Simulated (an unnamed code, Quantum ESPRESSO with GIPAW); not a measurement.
# Solid-state NMR of CaAlF5 by GIPAW, part 2 of 2

The task is to compute the NMR parameters of CaAlF5 site by site.

Quantum ESPRESSO with GIPAW; PBEsol.

So far. Step 3 (Shieldings): In this run the largest span is that of F(1) (site symmetry 1), with principal values 221.5, 233.1 and 393.4 ppm.

### Step 4. Field gradients

Level of this step: DFT, PBEsol, plane-wave PAW, default files, scalar-relativistic, field gradients (unnamed code).

43Ca and 27Al have a quadrupole moment, which couples to the field gradient and broadens the lines. The gradient is a property of the ground-state density and needs no response; it is taken from a second code that counts the whole PAW charge. C_Q = eQV_zz/h, with Q = -0.0408 barn for 43Ca, 0.1466 barn for 27Al.

This step: DFT, PBEsol, plane-wave PAW, default files (PAW set soft_2), scalar-relativistic, field gradients (unnamed code), on the same atoms.

Input file input.yaml:

```yaml
crystal:
  lattice:
    - [4.356, -3.1585, 0.0]
    - [4.356, 3.1585, 0.0]
    - [-3.1104707237, 0.0, 6.6582860315]
  atoms:
    - { symbol: Ca, position: [0.5431313237, 0.4568686763, 0.25] }
    - { symbol: Ca, position: [0.4568686763, 0.5431313237, 0.75] }
    - { symbol: Al, position: [0.0, 0.0, 0.0] }
    - { symbol: Al, position: [0.0, 0.0, 0.5] }
    - { symbol: F, position: [0.7588320415, 0.794380153, 0.8857864265] }
    - { symbol: F, position: [0.205619847, 0.2411679585, 0.6142135735] }
    - { symbol: F, position: [0.2411679585, 0.205619847, 0.1142135735] }
    - { symbol: F, position: [0.794380153, 0.7588320415, 0.3857864265] }
    - { symbol: F, position: [0.7261417117, 0.2968987318, 0.97363222] }
    - { symbol: F, position: [0.7031012682, 0.2738582883, 0.52636778] }
    - { symbol: F, position: [0.2738582883, 0.7031012682, 0.02636778] }
    - { symbol: F, position: [0.2968987318, 0.7261417117, 0.47363222] }
    - { symbol: F, position: [0.9407816301, 0.0592183699, 0.25] }
    - { symbol: F, position: [0.0592183699, 0.9407816301, 0.75] }
kpoints:
  mp_grid: { grid: [4, 4, 3] }
scf:
  occupations: { method: fixed }
hamiltonian:
  xc: pbesol
  pseudopotentials: { kind: paw, frozen_core: stored }
output:
  forces: false
  stress: false
  efg: { quadrupole_moments_barn: { Ca: -0.0408, Al: 0.1466 } }
```

Run with:

```bash
$ dft run input.yaml --threads 4 --pin off --max-ram 16384MiB --backend cpu --events-out ev --progress --plain --runs-dir out
```

Log:

```text
[... set-up, SCF cycles and energies left out ...]
--- PAW observables at the nuclei: V_zz in 10²¹ V/m², potentials from the cell's mean, atoms counted from 1 ---
  atom   1  Ca V_zz =    -2.447710   η = 0.7666   by run symmetry: allowed   C_q = +2.4148 MHz
  atom   2  Ca V_zz =    -2.447710   η = 0.7666   by run symmetry: allowed   C_q = +2.4148 MHz
  atom   3  Al V_zz =    +2.425154   η = 0.9308   by run symmetry: allowed   C_q = +8.5966 MHz
  atom   4  Al V_zz =    +2.425154   η = 0.9308   by run symmetry: allowed   C_q = +8.5966 MHz
  atom   5  F  V_zz =    +8.547186   η = 0.0719   by run symmetry: allowed
  atom   6  F  V_zz =    +8.547186   η = 0.0719   by run symmetry: allowed
  atom   7  F  V_zz =    +8.547186   η = 0.0719   by run symmetry: allowed
  atom   8  F  V_zz =    +8.547186   η = 0.0719   by run symmetry: allowed
  atom   9  F  V_zz =    +6.839725   η = 0.7661   by run symmetry: allowed
  atom  10  F  V_zz =    +6.839725   η = 0.7661   by run symmetry: allowed
  atom  11  F  V_zz =    +6.839725   η = 0.7661   by run symmetry: allowed
  atom  12  F  V_zz =    +6.839725   η = 0.7661   by run symmetry: allowed
  atom  13  F  V_zz =   +10.349228   η = 0.5461   by run symmetry: allowed
  atom  14  F  V_zz =   +10.349228   η = 0.5461   by run symmetry: allowed
[the lines on potentials at the nuclei are left out]
```

Wall time 3.7 s (4 threads of Arm Neoverse V1, shared host); peak memory 0.62 GiB; 11 s of CPU time.

Among nuclei of half-integer spin the second-order effect is largest for 27Al on Al (spin 5/2, C_Q 8.60 MHz): at 9.4 T it moves the centre of gravity of the MAS line by -52 ppm from δ_iso, and by a quarter of that at twice the field, by δ_Q = −(3/40)(C_Q/ν0)²(1 + η²/3)[I(I+1) − 3/4]/[I²(2I−1)²] × 10⁶ ppm with ν0 = 104.4 MHz.

### Step 5. Sites, surroundings and shifts

Spectra are read against a reference compound, and shifts rise as shieldings fall. A slope other than one corrects for the functional's tendency to overstate or understate differences of shielding.

Reference lines, from the same functional and files: 43Ca: δ = (1116 − σ) / 1.218, zero at aqueous Ca2+, fitted to 5 measured values, from CaCl2, CaCrO4, Ca(OH)2, CaSO4·2H2O and CaO, with a scatter of 6.0 ppm r.m.s., with σ taken with the shape term of a sphere (7.4 ppm here). Kinds of site that fitted badly were split off after the misses were seen, so the scatter is that of the points kept.

Covalently bonded atoms count as neighbours within 1.18 times the sum of their radii. Otherwise a cation's neighbours lie within 1.2 times its shortest bond (1.3 for large cations, each anion's radius taken off where they differ), and an anion's are the cations that count it.

```csv
site,atom no.,atoms in cell,surroundings,bonds (Å),δ_iso (ppm),C_Q (MHz),η_Q
Ca,1,2,CaF7,2.19 to 2.51,-19,2.41,0.77
Al,3,2,AlF6,1.77 to 1.87,-,8.60,0.93
F(1),5,4,bound to AlCa,1.77 to 2.19,-,-,-
F(2),9,4,bound to AlCa2,1.82 to 2.34,-,-,-
F(3),13,2,bound to Al2Ca,1.87 to 2.51,-,-,-
```

By surroundings the F shieldings are 2-coordinate: 282.7; 3-coordinate: 271.8 to 306.1 ppm.

Simulated spectrum: 43Ca static powder, 18.8 T (53.9 MHz), central transition to second order, lines broadened by 3 ppm; rigid lattice, with dipolar and J couplings and satellite transitions left out.

δ (ppm), intensity and a bar:
```
     23.7       0.00 
     20.7       0.00 
     17.7       0.00 
     14.8       0.00 
     12.1       0.01 
      9.1       0.12 ####
      6.1       0.26 ########
      3.4       0.33 ##########
      0.4       0.74 ######################
     -1.4       1.00 ##############################
     -2.5       0.93 ############################
     -5.3       0.66 ####################
     -8.2       0.55 ################
    -11.2       0.49 ###############
    -14.1       0.45 #############
    -16.9       0.42 #############
    -19.8       0.41 ############
    -22.8       0.40 ############
    -25.5       0.39 ############
    -28.5       0.40 ############
    -31.4       0.40 ############
    -34.2       0.42 #############
    -37.1       0.45 #############
    -40.1       0.51 ###############
    -43.1       0.71 #####################
    -45.3       0.93 ############################
    -45.8       0.92 ###########################
    -48.7       0.68 ####################
    -51.7       0.57 #################
    -54.4       0.49 ###############
    -57.4       0.21 ######
    -60.4       0.02 #
    -63.1       0.01 
    -66.1       0.00 
    -69.0       0.00 
    -71.7       0.00
```

Most prominent maxima (ppm: height): -1.4: 1.00, -45.3: 0.93.

Simulated spectrum: 27Al fast MAS, 7.05 T (78.3 MHz), central transition to second order, lines broadened by 3.0 ppm; the axis counts ppm from the isotropic position of Al, as −Δσ; rigid lattice, with dipolar and J couplings and satellite transitions left out.

offset (ppm), intensity and a bar:
```
     20.0       0.00 
     12.3       0.00 
      4.6       0.00 
     -3.0       0.22 #######
    -10.1       0.24 #######
    -17.8       0.25 ########
    -25.4       0.26 ########
    -32.5       0.28 ########
    -40.2       0.30 #########
    -47.8       0.32 #########
    -54.9       0.34 ##########
    -62.6       0.37 ###########
    -70.3       0.41 ############
    -77.9       0.48 ##############
    -85.0       0.55 #################
    -92.7       0.74 ######################
    -96.8       0.96 #############################
   -100.3       0.91 ###########################
   -103.3       1.00 ##############################
   -107.4       0.78 ########################
   -115.1       0.59 ##################
   -122.7       0.27 ########
   -129.8       0.25 #######
   -137.5       0.22 #######
   -145.1       0.21 ######
   -152.8       0.19 ######
   -159.9       0.19 ######
   -167.5       0.17 #####
   -175.2       0.17 #####
   -182.3       0.16 #####
   -189.9       0.15 #####
   -197.6       0.14 ####
   -204.7       0.07 ##
   -212.3       0.00 
   -220.0       0.00 
   -227.1       0.00
```

Most prominent maxima (ppm: height): -96.8: 0.96, -103.3: 1.00.

### Step 6. Summary of results

| Item | Value |
| --- | --- |
| 43Ca shift | -19 ppm |
| 43Ca size of C_Q | 2.41 MHz |
| 27Al shielding without shape term | 547.8 ppm |
| 27Al size of C_Q | 8.60 MHz |
| 19F shielding without shape term | 271.8, 282.7, 306.1 ppm |

**Reading.** 43Ca has one site (CaF7), with isotropic shift -19 ppm and C_Q 2.41 MHz. No sound run at another cutoff or mesh is at hand, so convergence rests on the f-sum rule and on experience with these files. Semilocal functionals place the empty 3d states of Ca too low, which is known to deshield neighbouring F too much. This build of gipaw.x prints that it is not audited and that its numbers are no references by themselves. It also reports spline_ps as false although the input sets it; why was not traced. The field gradients use PAW files made for PBE.

[Banner, clock, file and message-heading lines were taken out of the pw.x and gipaw.x logs.]

[Logs are printed without paths, hosts, clocks, repeated set-up lines and the standing remarks that a program may print on its own settings, such as how far it seeks lower states.]

[Hosts, paths, dates, database ids (printed as entryN), source tags and the programs' standing remarks are cut or masked in the printed files.]

[Where no reference line passes its bar on scatter, no shift is given, so a measured shift of this compound may stand uncompared.]

[This study's Quantum ESPRESSO runs used a patched development version (8.0dev).]
